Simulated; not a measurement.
## Lattice dynamics of KF (Pm-3m)

Task: relax KF (Pm-3m), then find its harmonic phonons.

Program: an electronic-structure code. Level of theory: DFT LDA, scalar-relativistic, plane waves, PAW; PAW set soft_1. Results are calculated unless marked as measured.

### Step 1. Set-up

Symmetry: Pm-3m, No. 221, cubic system. The conventional cell has a = 3.259 Å, b = 3.259 Å, c = 3.259 Å, α = 90.00°, β = 90.00°, γ = 90.00°. Nearest to K lie 8 F at 2.82 Å. F has 8 K at 2.82 Å nearest. Farther neighbours and most contacts between anions are not listed.

### Step 2. Bringing the structure to rest

The cell and atoms are relaxed, since residual forces and stress would shift the frequencies.

input.yaml reads:

```yaml
crystal:
  lattice:
    - [3.258955, 0.0, 0.0]
    - [0.0, 3.258955, 0.0]
    - [0.0, 0.0, 3.258955]
  atoms:
    - { symbol: K, position: [0.0, 0.0, 0.0] }
    - { symbol: F, position: [0.5, 0.5, 0.5] }
kpoints:
  mp_grid: { grid: [8, 8, 8] }
hamiltonian:
  xc: lda
  pseudopotentials: { kind: paw, paw: { folder: soft_1 }, xc_functional: pbe }
scf:
  occupations: { method: gaussian, width: 0.02 }
output:
  forces: true
  stress: true
  eigenvalues: true
relax:
  adjacent_minimum: "off"
  f_tol: 0.005
  max_steps: 80
  cell: { stress_tol: 0.05 }
```

Launch:

```bash
> dft run input.yaml --threads 4 --pin off --max-ram 10240MiB --backend cpu --events-out ev --progress --plain --runs-dir out
```

Numbers of over 12 decimals in the logs are rounded to 6 here.

Output:

```text
Engine: dft, aarch64-unknown-linux-gnu
Pseudopotentials: kind: paw
Pseudopotential: K, paw, valence charge 9, recommended cutoff 420 eV (normal), soft_1/K.paw
Pseudopotential: F, paw, valence charge 7, recommended cutoff 420 eV (normal), soft_1/F.paw
Functional definition: SPW92
  exchange = slater_x
  correlation = pw_c
Crystal: 2 atoms, lattice volume = 34.613 Å³
Basis set: ecut = 420 eV, 691 PW (Γ)
Bands: 12, of which v1, the nominal top of the filled ones, is band 8 counted from 1 (7 counted from 0)
Symmetry: 48 space group operations
Space group: Pm-3m (ITA 221), of the structure as read, at distance tolerance 3.3e-5 Å
k-points: 35 of 512
Non-local potential: K, projectors of the file, l = 0: 3, l = 1: 2, l = 2: 2
Non-local potential: F, projectors of the file, l = 0: 2, l = 1: 2, l = 2: 1
PAW form: soft (Blöchl's): semilocal exchange-correlation on the pseudo side does not see the compensation charge
PAW frozen core: K, regenerated for the run's functional, and the local potential with it (the file was generated under x = pbe(κ = 0.804, μ = 0.219515), c = pbe(β = 0.066725))
PAW frozen core: F, regenerated for the run's functional, and the local potential with it (the file was generated under x = pbe(κ = 0.804, μ = 0.219515), c = pbe(β = 0.066725))
PAW one-centre angular grid: K, 110 points (default); XC on 64 Gauss nodes
PAW one-centre angular grid: F, 110 points (default); XC on 64 Gauss nodes
Initial density: superposition of atomic densities (chi_scale 0.1, normalization cell, long waves kept (reshape's long-wave potential 0.00 eV rms))
Initial wavefunctions: pseudopotential atomic-orbital guess
Functional: x = slater, c = lda
SCF iter   1: F=—  HF=-2296.415068 eV  |F-HF|=—  |Δ(HF+E_count)|=         —  Δρ=2.36e-1  dr2=1.68e1  ethr=3.10e-3  ⟨swp⟩=6.2  Hψ=2836  notcnv=0
preconditioner: auto → none  [insulator: Δε(μ)=1.652 eV  Ē_g=15.502 eV  σ=0.020 eV  W_gap=1.00  n_scr=6 (ndim 8)  ℏωp=23.6 eV  f_vac=0.000  D(μ)=0.00/eV (n_scr^D=0)  ε∞_Penn≈3.3]
SCF iter   2: F=—  HF=-2292.700577 eV  |F-HF|=—  |Δ(HF+E_count)|=    3.71e0  Δρ=3.25e-2  dr2=4.66e-1  ethr=3.10e-3  ⟨swp⟩=3.6  Hψ=1275  notcnv=0
SCF iter   3: F=—  HF=-2292.579089 eV  |F-HF|=—  |Δ(HF+E_count)|=   1.21e-1  Δρ=9.97e-3  dr2=3.62e-2  ethr=2.91e-3  ⟨swp⟩=2.4  Hψ=672  notcnv=0
SCF iter   4: F=—  HF=-2292.567791 eV  |F-HF|=—  |Δ(HF+E_count)|=   1.13e-2  Δρ=2.24e-3  dr2=2.16e-3  ethr=2.26e-4  ⟨swp⟩=3.0  Hψ=748  notcnv=0
SCF iter   5: F=—  HF=-2292.567184 eV  |F-HF|=—  |Δ(HF+E_count)|=   6.08e-4  Δρ=7.64e-4  dr2=2.40e-4  ethr=1.35e-5  ⟨swp⟩=2.7  Hψ=630  notcnv=0
SCF iter   6: F=—  HF=-2292.567112 eV  |F-HF|=—  |Δ(HF+E_count)|=   7.18e-5  Δρ=6.51e-5  dr2=9.07e-7  ethr=1.50e-6  ⟨swp⟩=2.1  Hψ=538  notcnv=0
SCF iter   7: F=—  HF=-2292.567110 eV  |F-HF|=—  |Δ(HF+E_count)|=   2.33e-6  Δρ=1.90e-5  dr2=1.18e-7  ethr=6.25e-10  ⟨swp⟩=5.7  Hψ=2266  notcnv=0
SCF iter   8: F=-2292.567110 eV  HF=-2292.567110 eV  |F-HF|=3.12e-8  |Δ(HF+E_count)|=   1.77e-8  Δρ=8.77e-6  dr2=3.49e-8  ethr=6.25e-10  ⟨swp⟩=3.0  Hψ=1120  notcnv=0
SCF 1 converged in 8 iterations: F = -2292.567110 eV  dr2 = 3.49e-8
  greatest PAW one-centre occupation: 0.985 electrons in one spin orbital (limit 2), on the K atom at site 0 (counted from 0), in its partial waves of l = 0
relax step   1: F+E_penalty+E_count = -2292.56710962 eV  Δ(F+E_penalty+E_count) = +0.000e0 eV  max|allowed force component| = 9.519e-29 eV/Å  Δτ_max = 0.0000 Å  P = -5.751 GPa  Ω = 34.613 Å³  (8 SCF iters, dr2 threshold 1.00e-7 eV, accepted)
Crystal: 2 atoms, lattice volume = 29.793 Å³
Basis set: ecut = 420 eV, 587 PW (Γ)
Initial density: handed on by an earlier stage of this run
Initial wavefunctions: those handed on with the density
iter 1 solved again at ethr=4.55e-4 eV; its pass at ethr=3.10e-3 eV (dr2=7.28e-2 eV) is discarded
SCF iter   1: F=—  HF=-2292.706665 eV  |F-HF|=—  |Δ(HF+E_count)|=         —  Δρ=1.44e-2  dr2=7.23e-2  ethr=4.55e-4  ⟨swp⟩=1.0  Hψ=3167  notcnv=0
preconditioner: auto → none  [insulator: Δε(μ)=6.695 eV  Ē_g=20.223 eV  σ=0.020 eV  W_gap=1.00  n_scr=6 (ndim 8)  ℏωp=27.2 eV  f_vac=0.000  D(μ)=0.00/eV (n_scr^D=0)  ε∞_Penn≈2.8]
SCF iter   2: F=—  HF=-2292.690632 eV  |F-HF|=—  |Δ(HF+E_count)|=   1.60e-2  Δρ=1.43e-2  dr2=2.76e-2  ethr=4.52e-4  ⟨swp⟩=2.4  Hψ=821  notcnv=0
SCF iter   3: F=—  HF=-2292.683031 eV  |F-HF|=—  |Δ(HF+E_count)|=   7.60e-3  Δρ=2.86e-3  dr2=9.86e-4  ethr=1.73e-4  ⟨swp⟩=2.0  Hψ=701  notcnv=0
SCF iter   4: F=—  HF=-2292.682567 eV  |F-HF|=—  |Δ(HF+E_count)|=   4.64e-4  Δρ=3.60e-4  dr2=1.30e-5  ethr=6.16e-6  ⟨swp⟩=2.5  Hψ=704  notcnv=0
SCF iter   5: F=—  HF=-2292.682564 eV  |F-HF|=—  |Δ(HF+E_count)|=   2.50e-6  Δρ=4.40e-5  dr2=2.23e-7  ethr=8.11e-8  ⟨swp⟩=2.7  Hψ=680  notcnv=0
SCF iter   6: F=-2292.682564 eV  HF=-2292.682564 eV  |F-HF|=1.95e-9  |Δ(HF+E_count)|=   1.51e-7  Δρ=2.87e-6  dr2=2.24e-9  ethr=1.25e-9  ⟨swp⟩=4.9  Hψ=1803  notcnv=0
SCF 2 converged in 6 iterations: F = -2292.682564 eV  dr2 = 2.24e-9
relax step   2: F+E_penalty+E_count = -2292.68256435 eV  Δ(F+E_penalty+E_count) = -1.155e-1 eV  max|allowed force component| = 1.808e-30 eV/Å  Δτ_max = 0.0000 Å  P = -0.501 GPa  Ω = 29.793 Å³  energy of the carried Pulay correction = +9.921e-3 eV  (6 SCF iters, dr2 threshold 2.00e-7 eV, accepted)
Crystal: 2 atoms, lattice volume = 29.403 Å³
iter 1 solved again at ethr=2.74e-6 eV; its pass at ethr=3.10e-3 eV (dr2=4.38e-4 eV) is discarded
SCF iter   1: F=—  HF=-2292.684020 eV  |F-HF|=—  |Δ(HF+E_count)|=         —  Δρ=1.15e-3  dr2=4.90e-4  ethr=2.74e-6  ⟨swp⟩=2.1  Hψ=2872  notcnv=0
preconditioner: auto → none  [insulator: Δε(μ)=7.160 eV  Ē_g=20.407 eV  σ=0.020 eV  W_gap=1.00  n_scr=6 (ndim 8)  ℏωp=27.4 eV  f_vac=0.000  D(μ)=0.00/eV (n_scr^D=0)  ε∞_Penn≈2.8]
SCF iter   2: F=—  HF=-2292.683897 eV  |F-HF|=—  |Δ(HF+E_count)|=   1.23e-4  Δρ=1.16e-3  dr2=1.76e-4  ethr=2.74e-6  ⟨swp⟩=2.0  Hψ=797  notcnv=0
SCF iter   3: F=—  HF=-2292.683850 eV  |F-HF|=—  |Δ(HF+E_count)|=   4.68e-5  Δρ=2.36e-4  dr2=8.06e-6  ethr=1.10e-6  ⟨swp⟩=2.0  Hψ=593  notcnv=0
SCF iter   4: F=-2292.683847 eV  HF=-2292.683847 eV  |F-HF|=4.92e-8  |Δ(HF+E_count)|=   3.80e-6  Δρ=3.96e-5  dr2=1.50e-7  ethr=1.25e-9  ⟨swp⟩=3.1  Hψ=1773  notcnv=0
SCF 3 converged in 4 iterations: F = -2292.683847 eV  dr2 = 1.50e-7
relax step   3: F+E_penalty+E_count = -2292.68384660 eV  Δ(F+E_penalty+E_count) = -1.282e-3 eV  max|allowed force component| = 1.331e-30 eV/Å  Δτ_max = 0.0000 Å  P = +0.170 GPa  Ω = 29.403 Å³  energy of the carried Pulay correction = +1.079e-2 eV  (4 SCF iters, dr2 threshold 2.00e-7 eV, accepted)
[...]
relax step   4: F+E_penalty+E_count = -2292.68367904 eV  Δ(F+E_penalty+E_count) = +1.676e-4 eV  max|allowed force component| = 1.233e-30 eV/Å  Δτ_max = 0.0000 Å  P = -0.002 GPa  Ω = 29.501 Å³  energy of the carried Pulay correction = +1.057e-2 eV  (4 SCF iters, dr2 threshold 7.23e-8 eV, accepted)
[...]
relax step   5: F+E_penalty+E_count = -2292.67951346 eV  Δ(F+E_penalty+E_count) = +4.166e-3 eV  max|allowed force component| = 3.698e-30 eV/Å  Δτ_max = 0.0000 Å  P = -0.337 GPa  Ω = 29.501 Å³  stress off target by 3.37e-1 GPa  SCF on the basis re-selected at this cell (its energy is not comparable with the rows above)  (6 SCF iters)
[...]
relax step   6: F+E_penalty+E_count = -2292.68011220 eV  Δ(F+E_penalty+E_count) = -5.987e-4 eV  max|allowed force component| = 4.898e-30 eV/Å  Δτ_max = 0.0000 Å  P = +0.020 GPa  Ω = 29.309 Å³  energy of the carried Pulay correction = +4.082e-4 eV  (4 SCF iters, dr2 threshold 2.00e-7 eV, accepted)
iter 1 solved again at ethr=3.50e-6 eV; its pass at ethr=3.10e-3 eV (dr2=5.60e-4 eV) is discarded
SCF iter   1: F=—  HF=-2292.679550 eV  |F-HF|=—  |Δ(HF+E_count)|=         —  Δρ=5.92e-5  dr2=1.47e-7  ethr=3.50e-6  ⟨swp⟩=2.3  Hψ=3657  notcnv=0
eigensolver tolerance schedule: the retry pair's looser diagonalisation over-reported the residual by 3822.60 of it (diagonalisation noise at an unbounded share of the residual, at the tolerance the schedule requests for it); recorded, not acted on — ethr = c·dr2/N_el stays at c = 1.0e-1
preconditioner: auto → none  [insulator: Δε(μ)=7.220 eV  Ē_g=20.432 eV  σ=0.020 eV  W_gap=1.00  n_scr=6 (ndim 8)  ℏωp=27.4 eV  f_vac=0.000  D(μ)=0.00/eV (n_scr^D=0)  ε∞_Penn≈2.8]
SCF iter   2: F=—  HF=-2292.679551 eV  |F-HF|=—  |Δ(HF+E_count)|=   1.51e-6  Δρ=2.64e-5  dr2=5.35e-8  ethr=9.16e-10  ⟨swp⟩=2.5  Hψ=735  notcnv=0
SCF iter   3: F=—  HF=-2292.679551 eV  |F-HF|=—  |Δ(HF+E_count)|=   1.34e-9  Δρ=1.33e-5  dr2=1.19e-8  ethr=3.34e-10  ⟨swp⟩=2.0  Hψ=537  notcnv=0
SCF iter   4: F=—  HF=-2292.679551 eV  |F-HF|=—  |Δ(HF+E_count)|=   2.50e-9  Δρ=1.50e-6  dr2=2.80e-10  ethr=7.45e-11  ⟨swp⟩=2.0  Hψ=665  notcnv=0
SCF iter   5: F=-2292.679551 eV  HF=-2292.679551 eV  |F-HF|=1.82e-12  |Δ(HF+E_count)|=  5.09e-11  Δρ=1.35e-7  dr2=2.90e-12  ethr=1.00e-12  ⟨swp⟩=3.9  Hψ=1847  notcnv=0
SCF 7 converged in 5 iterations: F = -2292.679551 eV  dr2 = 2.90e-12
relax step   7: F+E_penalty+E_count = -2292.67955112 eV  Δ(F+E_penalty+E_count) = +5.611e-4 eV  max|allowed force component| = 3.451e-31 eV/Å  Δτ_max = 0.0000 Å  P = -0.000 GPa  Ω = 29.309 Å³  stress off target by 2.44e-4 GPa  SCF on the basis re-selected at this cell (its energy is not comparable with the rows above)  (5 SCF iters)
basis re-selected at this cell: Δ(F+E_penalty+E_count) = +5.611e-4 eV, ΔP = -0.020 GPa vs the last step (what re-selecting the basis moved, of the pressure what is left beyond the Pulay correction that the steps carried, after the strain that the cell walked since its last selection, with what the two solves' SCF thresholds leave and, on support functions, any second-order correction that the steps lacked; it is no m [...]
SCF converged after 5 iterations
Free energy (F): -2292.679551 eV
Harris-Foulkes:  -2292.679551 eV  (|F-HF|=1.82e-12)
Internal energy: -2292.679551 eV  (E = F + TS)
E sigma→0 (E₀):  -2292.679551 eV
Fermi energy:    7.242475 eV
--- Per-component energies (eV) ---
  E_band       = -92.372588
  E_kinetic    = 453.042070
  E_local      = -935.593401  (includes V_loc(G=0)·N_el)
  E_nonlocal   = 104.761380
  E_hartree    = 326.840247
  E_xc         = -210.160651
  E_vxc        = -263.699716  (∫ρ·V_xc dr)
  E_paw        = -934.652700  (= ΣΔE_a)
  E_vpaw       = -104.564154  (= ΣTr[D̂ρ^β])
  E_aug_tail   = 0.000697  (compensation charges beyond the density's cutoff)
  E_ewald      = -1097.287945
  E_core_change = 0.370752  (= ΣΔE_core)
  E_smearing   = -0.000000  (= −TS)
  E_closure    = -0.000000  (closes the sum)
  Σ components = -2292.679551   (vs F -2292.679551, Δ=0.00e0)
--- Forces (eV/Å), atoms counted from 1 ---
  atom   1  K      0.00000000    -0.00000000    -0.00000000
  atom   2  F      0.00000000    -0.00000000     0.00000000
  max |Σ_I F_I| component: 1.41e-30 eV/Å
--- Stress (GPa, compression-positive) ---
       -0.000244       0.000000       0.000000
        0.000000      -0.000244       0.000000
        0.000000       0.000000      -0.000244
  P = ⅓ Tr σ = -0.0002 GPa (-0.002 kbar)
--- Band table (eV; the first three rows and the last of 35) ---
  k-point 0: bands = [... 4 lower, -5.5549, 3.6307, 3.6307, 3.6307, 10.8527, 11.8911, 11.8911, 18.3350]
  k-point 1: bands = [... 4 lower, -5.5261, 3.3642, 3.5995, 3.5995, 11.3271, 12.0338, 12.3665, 18.0513]
  k-point 2: bands = [... 4 lower, -5.4555, 2.7936, 3.5214, 3.5214, 12.3997, 12.4164, 13.6533, 17.4697]
  k-point 34: bands = [... 4 lower, -6.4246, 2.2118, 2.2118, 2.2118, 14.7229, 14.7229, 14.7229, 20.2489]
--- Relaxed structure (5 steps of the walk, 5 accepted, 2 SCFs on fresh bases) ---
  F+E_penalty+E_count = -2292.67955112 eV   max|allowed force component| = 3.451e-31 eV/Å   (the final SCF, on the basis selected at the relaxed cell)
  cell:  # Å, volume = 29.3089 Å³
    - [3.083187, 0, 0]
    - [0, 3.083187, 0]
    - [0, 0, 3.083187]
  atoms:
    - { symbol: K, position: [0, 0, 0] }
    - { symbol: F, position: [0.5, 0.5, 0.5] }
```

The job ended after 1.7 s (4 threads of Arm Neoverse V2, shared host; peak memory 0.34 GiB).

The steps of the relaxation:

```csv
step,energy less that of the first step (eV),largest force component (eV/Å),pressure (GPa),volume (Å³)
1,0.0000,0.0000,-5.75,34.61
2,-0.1155,0.0000,-0.50,29.79
3,-0.1167,0.0000,0.17,29.40
4,-0.1166,0.0000,0.00,29.50
5*,-0.1124,0.0000,-0.34,29.50
6,-0.1130,0.0000,0.02,29.31
7*,-0.1124,0.0000,0.00,29.31
```

Relaxation steps marked * repeat the geometry before them on a plane-wave basis chosen anew for their cell, so energy and pressure can jump there.

The run keeps the 48 symmetry operations that it works with, so distortions that break them were not tested.

| conventional cell, symmetrised | before | after | change |
| --- | --- | --- | --- |
| a (Å) | 3.259 | 3.083 | -5.4 % |
| b (Å) | 3.259 | 3.083 | -5.4 % |
| c (Å) | 3.259 | 3.083 | -5.4 % |
| volume (Å³/atom) | 17.31 | 14.65 | -15.3 % |

Final coordinates:

```xyz
2
Lattice="3.0832 0.0000 0.0000 0.0000 3.0832 0.0000 0.0000 0.0000 3.0832" Properties=species:S:1:pos:R:3 pbc="T T T"
K     0.0000    0.0000    0.0000
F     1.5416    1.5416    1.5416
```

Numbers from this step:

| Quantity | Value |
| --- | --- |
| pressure | -2.44e-4 GPa |
| gap on the k-mesh | 7.220 eV |
| volume per atom | 14.65 Å³ |
| direct gap on mesh | 7.222 eV |

In this step the volume went from 17.31 to 14.65 Å³/atom.

### Step 3. Bringing the structure to rest

The relaxation is repeated from its end on the same settings, as a check that it has come to rest.

input.yaml, the sections that differ from step 2:

```yaml
crystal:
  lattice:
    - [3.0831865733, 0.0, 0.0]
    - [0.0, 3.0831865733, 0.0]
    - [0.0, 0.0, 3.0831865733]
  atoms:
    - { symbol: K, position: [0.0, 0.0, 0.0] }
    - { symbol: F, position: [0.5, 0.5, 0.5] }
output:
  forces: true
  stress: true
  eigenvalues: true
  write_density: true
  write_potential: true
  elf: true
  volumetric_format: npy
# kpoints, hamiltonian, scf, relax: as in step 2
```

Output:

```text
[...]
Crystal: 2 atoms, lattice volume = 29.309 Å³
Basis set: ecut = 420 eV, 587 PW (Γ)
Bands: 12, of which v1, the nominal top of the filled ones, is band 8 counted from 1 (7 counted from 0)
Symmetry: 48 space group operations
[...]
k-points: 35 of 512
[...]
k-point 34: bands = [... 4 lower, -6.4246, 2.2118, 2.2118, 2.2118, 14.7229, 14.7229, 14.7229, 20.2489]
--- Relaxed structure (1 steps of the walk, 1 accepted, 1 SCFs on fresh bases) ---
[...]
cell:  # Å, volume = 29.3089 Å³
    - [3.0831865733, 0.0, 0.0]
    - [0.0, 3.0831865733, 0.0]
    - [0.0, 0.0, 3.0831865733]
  atoms:
    - { symbol: K, position: [0.0, 0.0, 0.0] }
    - { symbol: F, position: [0.500000, 0.500000, 0.500000] }
[key lines of the parts left out:]
SCF converged after 5 iterations
Free energy (F): -2292.679551 eV
Fermi energy:    7.242473 eV
P = ⅓ Tr σ = -0.0002 GPa (-0.002 kbar)
```

Run time: 0.59 s. Hardware: 4 threads; peak memory 0.34 GiB.

Little changed from the start: no atom moved by 0.005 Å and no cell edge by 0.1 %.

Numbers from this step:

| Property | Result |
| --- | --- |
| pressure | -2.48e-4 GPa |

In this step the volume went from 14.65 to 14.65 Å³/atom.

### Step 4. Relaxing to small forces for the phonons

Phonons need a cell at rest on their own settings, so the relaxation is repeated with tight tolerances on forces and stress, using the mesh and the filling of the phonon run that follows.

input.yaml, as its differences from that of step 3:

```diff
@@ -14,3 +14,3 @@
 scf:
-  occupations: { method: gaussian, width: 0.02 }
+  occupations: { method: fixed }
 output:
@@ -25,4 +25,4 @@
   adjacent_minimum: "off"
-  f_tol: 0.005
-  max_steps: 80
-  cell: { stress_tol: 0.05 }
+  f_tol: 0.001
+  max_steps: 60
+  cell: { stress_tol: 0.01 }
```

Output:

```text
[...]
Crystal: 2 atoms, lattice volume = 29.309 Å³
Basis set: ecut = 420 eV, 587 PW (Γ)
Bands: 12, of which v1, the nominal top of the filled ones, is band 8 counted from 1 (7 counted from 0)
Symmetry: 48 space group operations
[...]
k-points: 35 of 512
[...]
k-point 34: bands = [... 4 lower, -6.4246, 2.2118, 2.2118, 2.2118, 14.7229, 14.7229, 14.7229, 20.2489]
--- Relaxed structure (1 steps of the walk, 1 accepted, 1 SCFs on fresh bases) ---
[...]
cell:  # Å, volume = 29.3089 Å³
    - [3.0831865733, 0.0, 0.0]
    - [0.0, 3.0831865733, 0.0]
    - [0.0, 0.0, 3.0831865733]
  atoms:
    - { symbol: K, position: [0.0, 0.0, 0.0] }
    - { symbol: F, position: [0.500000, 0.500000, 0.500000] }
[key lines of the parts left out:]
SCF converged after 7 iterations
Free energy (F): -2292.679551 eV
Fermi energy:    3.632213 eV
P = ⅓ Tr σ = -0.0002 GPa (-0.002 kbar)
```

Elapsed: 0.6 s, on 4 threads; peak memory 0.33 GiB.

Little changed from the start: no atom moved by 0.005 Å and no cell edge by 0.1 %.

Numbers from this step:

| Quantity | Value |
| --- | --- |
| pressure | -2.47e-4 GPa |

ELF in the ac plane at fractional y = 0.000, with atoms of K within 0.2 Å of it. It is the smooth field of the valence electrons, not physical close to the nuclei.

Ten even steps from '_' (0.01) to '@' (0.88):
```
##%%@@@@@@%%--______--%%@@@@@@%%
@@@@@@@@@@##::______::##@@@@@@@@
@@@@@@@@%%==..______..==%%@@@@@@
@@@@@@%%++..__________..++%%@@@@
%%%%##==..______________..==##%%
==--::..__________________..::--
________________________________
________________________________
________________________________
==--::..__________________..::--
%%%%##==..______________..==##%%
@@@@@@%%++..__________..++%%@@@@
@@@@@@@@%%==..______..==%%@@@@@@
@@@@@@@@@@##::______::##@@@@@@@@
##%%@@@@@@%%--______--%%@@@@@@%%
++##@@@@@@%%==______==%%@@@@@@##
```
Columns run along a (3.1 Å), rows up along c (3.1 Å). Atoms in or near the plane, at fractional coordinates: K at (0.00, 0.00).

Valence density in the ac plane at fractional y = 0.000, with atoms of K within 0.2 Å of it. It is the smooth field of the valence electrons, not physical close to the nuclei.

Ten even steps from '_' (0.0 e/Å³) to '@' (4.3 e/Å³):
```
@@@@%%++::..__________..::++%%@@
@@%%**==..______________..==**%%
**++==::..______________..::==++
::::....__________________....::
....__________________________..
________________________________
________________________________
________________________________
________________________________
________________________________
....__________________________..
::::....__________________....::
**++==::..______________..::==++
@@%%**==..______________..==**%%
@@@@%%++::..__________..::++%%@@
@@@@@@**::..__________..::**@@@@
```
Columns run along a (3.1 Å), rows up along c (3.1 Å). Atoms in or near the plane, at fractional coordinates: K at (0.00, 0.00).

Electrostatic potential energy in the ac plane at fractional y = 0.000, with atoms of K within 0.2 Å of it. With pseudopotentials it is smooth inside the atoms' cores, unlike the true potential.

Values in eV, 16 rows by 16 columns:
```
-42 -42 -38 -28 -13  -1   5   7   7   7   5  -1 -13 -28 -38 -42
-39 -38 -32 -21  -8   2   6   7   8   7   6   2  -8 -21 -32 -38
-30 -28 -21 -11  -1   5   7   8   8   8   7   5  -1 -11 -21 -28
-15 -13  -8  -1   4   7   8   9   9   9   8   7   4  -1  -8 -13
 -2  -1   2   5   7   8   9  10  10  10   9   8   7   5   2  -1
  5   5   6   7   8   9  10  11  11  11  10   9   8   7   6   5
  7   7   7   8   9  10  11  11  11  11  11  10   9   8   7   7
  7   7   8   8   9  10  11  11  11  11  11  10   9   8   8   7
  7   7   7   8   9  10  11  11  11  11  11  10   9   8   7   7
  5   5   6   7   8   9  10  11  11  11  10   9   8   7   6   5
 -2  -1   2   5   7   8   9  10  10  10   9   8   7   5   2  -1
-15 -13  -8  -1   4   7   8   9   9   9   8   7   4  -1  -8 -13
-30 -28 -21 -11  -1   5   7   8   8   8   7   5  -1 -11 -21 -28
-39 -38 -32 -21  -8   2   6   7   8   7   6   2  -8 -21 -32 -38
-42 -42 -38 -28 -13  -1   5   7   7   7   5  -1 -13 -28 -38 -42
-42 -42 -39 -30 -15  -2   5   7   7   7   5  -2 -15 -30 -39 -42
```
Columns run along a (3.1 Å; values clipped at the 3rd and 97th percentile), rows up along c (3.1 Å). Atoms in or near the plane, at fractional coordinates: K at (0.00, 0.00).

The forces vanish by symmetry and the pressure is 0.000 GPa, within the tolerances set. The cell now holds 14.65 Å³/atom.

(Continued in part 2 of 3.)

[Logs are printed without paths, hosts, clocks, repeated set-up lines and the standing remarks that a program may print on its own settings, such as how far it seeks lower states.]

[Hosts, paths, dates, database ids (printed as entryN), source tags and the programs' standing remarks are cut or masked in the printed files.]
